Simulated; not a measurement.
# Optical response of ZnH2S2 (model structure), part 3 of 3

Wanted: where ZnH2S2 (model structure) starts to absorb, how strongly, and its refractive index. The structure is a model built here, which may or may not match a known phase. It was built so: All Mn replaced by Zn and O replaced by S in the P-3m1 structure of MnH2O2.

DFT, PBE, plane-wave PAW, default files, scalar-relativistic, independent-particle optical response without local fields.

So far, electronic dielectric constant ε∞, mean over x, y and z (by symmetry where fewer were run): step 4 (spectrum) 5.05.

### 5. Static response with local fields

A static field by perturbation theory: the induced potential is included, and the Born charges come with it.

This step: DFT, PBE, plane-wave PAW, default files, scalar-relativistic, static field response by perturbation theory with local fields.

input.yaml

```yaml
crystal:
  lattice:
    - [3.9024483996, 3.0e-09, 0.0]
    - [-1.9512242024, 3.3796194495, 0.0]
    - [0.0, 0.0, 6.2746544598]
  atoms:
    - { symbol: Zn, position: [0.0, 0.0, 0.0] }
    - { symbol: S, position: [0.6666666667, 0.3333333333, 0.8088451515] }
    - { symbol: S, position: [0.3333333333, 0.6666666667, 0.1911548485] }
    - { symbol: H, position: [0.6666666667, 0.3333333333, 0.5926165999] }
    - { symbol: H, position: [0.3333333333, 0.6666666667, 0.4073834001] }
kpoints:
  mp_grid: { grid: [7, 7, 4] }
scf:
  occupations: { method: fixed }
hamiltonian:
  xc: pbe
  pseudopotentials: { kind: paw }
dielectric: {}
```

Started as:

```
$ dft run input.yaml --threads 2 --pin off --max-ram 5120MiB --backend cpu --events-out ev --progress --plain --runs-dir out
```

Numbers of over 12 decimals in the logs are rounded to 6 here.

The program printed:

```text
[...]
Crystal: 5 atoms, lattice volume = 82.755 Å³
Basis set: ecut = 420 eV, 1641 PW (Γ), exchange–correlation on 54×54×90 points (8 copies of the dense FFT grid, shifted against one another)
Bands: 18, of which v1, the nominal top of the filled ones, is band 13 counted from 1 (12 counted from 0)
Symmetry: 12 space group operations
k-points: 60 of 196 (irreducible under 2 space group operations, time reversal used)
[...]
SCF iter   1: F=—  HF=-5156.176577 eV  |F-HF|=—  |Δ(HF+E_count)|=         —  Δρ=1.91e-3  dr2=2.07e-3  ethr=1.77e-3  ⟨swp⟩=5.0  Hψ=4870  notcnv=0  defer=177
[...]
SCF iter  10: F=-5156.176895 eV  HF=-5156.176895 eV  |F-HF|=2.73e-11  |Δ(HF+E_count)|=  4.59e-10  Δρ=1.04e-7  dr2=9.98e-12  ethr=1.00e-12  ⟨swp⟩=7.0  Hψ=4151  notcnv=0
SCF 1 converged in 10 iterations: F = -5156.176895 eV  dr2 = 9.98e-12
[...]
DFPT response loops at Γ: preconditioner auto → Resta (q_TF=auto, 2.250 Å⁻¹)  ε∞=5.2 (no band partly filled); β = 1.00, the filter's whole step (`scf.mixing.beta` (0.50) is not read by the response loops at its default; to damp them type it under 1.00, their step now; it binds the ground state too); Broyden in place of MSR1
── the response to a field inside a basis, on 8×8×4 k-points: an SCF that follows is theirs, and a resumed run solves both again ──
Bands: 14, of which v1, the nominal top of the filled ones, is band 13 counted from 1 (12 counted from 0)
k-points: 72 of 256 (irreducible under 4 space group operations)
[...]
Eigensolver: Dense (72 Hₖ)
SCF iter   1: F=—  HF=-5156.176210 eV  |F-HF|=—  |Δ(HF+E_count)|=         —  Δρ=1.98e-4  dr2=8.22e-6  ethr=1.00e-1
[...]
SCF iter   4: F=-5156.176214 eV  HF=-5156.176214 eV  |F-HF|=4.45e-8  |Δ(HF+E_count)|=   7.75e-7  Δρ=5.44e-6  dr2=7.55e-9  ethr=9.48e-10
SCF 1 converged in 4 iterations: F = -5156.176214 eV  dr2 = 7.55e-9
[...]
SCF converged after 10 iterations
Free energy (F): -5156.176895 eV
[...]
Internal energy: -5156.176895 eV  (E = F + TS)
E sigma→0 (E₀):  -5156.176895 eV
Fermi energy:    3.092247 eV
[...]
--- Band table (eV; the first three rows and the last of 60) ---
  k-point 0: bands = [... 9 lower, 2.5459, 2.5459, 2.6781, 2.6781, 5.3291, 6.5102, 8.5113, 9.7504, ... 1 higher]
  k-point 1: bands = [... 9 lower, 2.5214, 2.5214, 2.7083, 2.7083, 5.8995, 6.6699, 8.3519, 9.6373, ... 1 higher]
  k-point 2: bands = [... 9 lower, 2.5032, 2.5032, 2.7321, 2.7321, 6.6913, 6.8607, 8.2622, 8.5541, ... 1 higher]
  k-point 59: bands = [... 9 lower, -0.2651, 0.6547, 1.7779, 2.5426, 6.8934, 7.6342, 8.3911, 9.9136, ... 1 higher]
--- Dielectric response (ions clamped): 3 representative field directions + reference, inside a basis on a mesh of 256 k-points (Σ response iterations 15) ---
  ε∞ (high-frequency dielectric tensor):
        4.912723     0.000000     0.000000
        0.000000     4.912723     0.000000
        0.000000     0.000000     3.730492
  Born effective charges Z* (e; rows j = field, columns β = displacement):
    site 0:
         2.79662    0.00000    0.00000
         0.00000    2.79662    0.00000
         0.00000    0.00000    1.37825
    site 1:
        -1.32519   -0.00000   -0.00000
        -0.00000   -1.32519   -0.00000
        -0.00000   -0.00000   -0.76594
    site 2:
        -1.32519   -0.00000   -0.00000
        -0.00000   -1.32519   -0.00000
        -0.00000   -0.00000   -0.76594
    site 3:
        -0.07311    0.00000    0.00000
        -0.00000   -0.07311    0.00000
         0.00000    0.00000    0.07681
    site 4:
        -0.07311    0.00000    0.00000
        -0.00000   -0.07311    0.00000
         0.00000    0.00000    0.07681
  Z* charge neutrality: 3.889e-3 e pre-enforcement
  solved inside a basis spanned on kpoints, on 8×8×4 k-points, its susceptibility summed on 12×12×6: ε∞ is read to err by 1.7e-2, Z* by 1.7e-2 e (field_mesh: kpoints solves on kpoints); Z* is corrected for what the basis lacks
```

Wall time 57 s (2 threads of Arm Neoverse V1, shared host); peak memory 0.66 GiB.

This step gave:

- electronic dielectric constant ε∞, mean over x, y and z (by symmetry where fewer were run): 4.519

ε∞ with local fields:

```
4.91 0.00 0.00
0.00 4.91 0.00
0.00 0.00 3.73
```

Diagonal elements. Born, by row:

| atom | Z*xx (e) | Z*yy (e) | Z*zz (e) |
| --- | --- | --- | --- |
| Zn1 | 2.797 | 2.797 | 1.378 |
| S2 | -1.325 | -1.325 | -0.766 |
| S3 | -1.325 | -1.325 | -0.766 |
| H4 | -0.073 | -0.073 | 0.077 |
| H5 | -0.073 | -0.073 | 0.077 |

The principal values of the ε∞ with local fields are 3.73, 4.91 and 4.91.

### 6. What came out

```yaml
gap_on_the_path: 2.23 eV
least_direct_gap_on_the_path: 2.65 eV
electronic_dielectric_constant_eps_infinity_mean_over_x_y_and_z_by_symmetry_where_fewer_were_run_independent_particles: 5.05
absorption_onset_first_axis_alpha_over_1e4_cm_minus1_or_the_direct_gap_if_that_lies_higher: 2.65 eV
main_peak_of_im_epsilon_first_axis: 5.14 eV
centre_of_weight_of_the_strongest_loss_peak_in_the_window_first_axis: 18.4 eV
photocurrent_from_vertical_transitions_in_a_film_500_nm_thick_on_a_perfect_mirror_two_passes_am1p5g_no_front_reflection_all_carriers_collected: 4.26 mA/cm²
electronic_dielectric_constant_eps_infinity_mean_over_x_y_and_z_by_symmetry_where_fewer_were_run_static_response_with_local_fields: 4.52
```

In words: At this level (PBE, independent particles) ZnH2S2 has a mean ε∞ = 5.05 (4.52 with local fields) and n = 2.29 at 1550 nm (E ∥ x); absorption sets in near 2.7 eV, and Im ε peaks at 5.1 eV (E ∥ x). The cell grew by 27.8 % in volume. The gap is indirect (2.23 eV), so absorption without phonons can begin only at the direct gap of 2.65 eV. Absorption passes 10⁴ cm⁻¹ from the direct gap on, 2.65 eV, inside the visible range. The strongest loss structure up to 30 eV has its centre of weight at 18.4 eV; a free-electron gas of the 16.1 electrons in the f-sum would put its plasmon at 16.4 eV. Distinct maxima of Im ε, read by a parabola through the highest points, lie at 5.14 eV (14), 6.99 eV (6.8), 9.06 eV (4.1) and 12.85 eV (2.4) for E ∥ x or y. The f-sum over the summed bands holds 16.1 of the cell's 26 electrons outside the frozen cores, 4 of which lie in bands more than 12 eV below the Fermi level, whose transitions come at higher energies. Up to 30 eV the strength has a mean oscillator energy of 7.7 eV, well above the main peak, so higher transitions carry much of it. Through 1 µm of it, D65 light comes out yellow-green (x = 0.359, y = 0.413; 69 % transmitted). A larger true gap would move the edge to shorter wavelengths and change the colour. In the base spectrum excitons and phonon-assisted transitions are missing, and so are local fields; PBE gaps are as a rule too small, which pulls the onset down and ε∞ up. In the base run ε includes the program's bounded estimate of what the bands above those summed add. The cell grew by 28 % in the relaxation, which can come from the guessed start or, where layers or molecules are weakly bound, from the missing dispersion term; a larger cell lowers ε.

[Logs are printed without paths, hosts, clocks, repeated set-up lines and the standing remarks that a program may print on its own settings, such as how far it seeks lower states.]

[Hosts, paths, dates, database ids (printed as entryN), source tags and the programs' standing remarks are cut or masked in the printed files.]
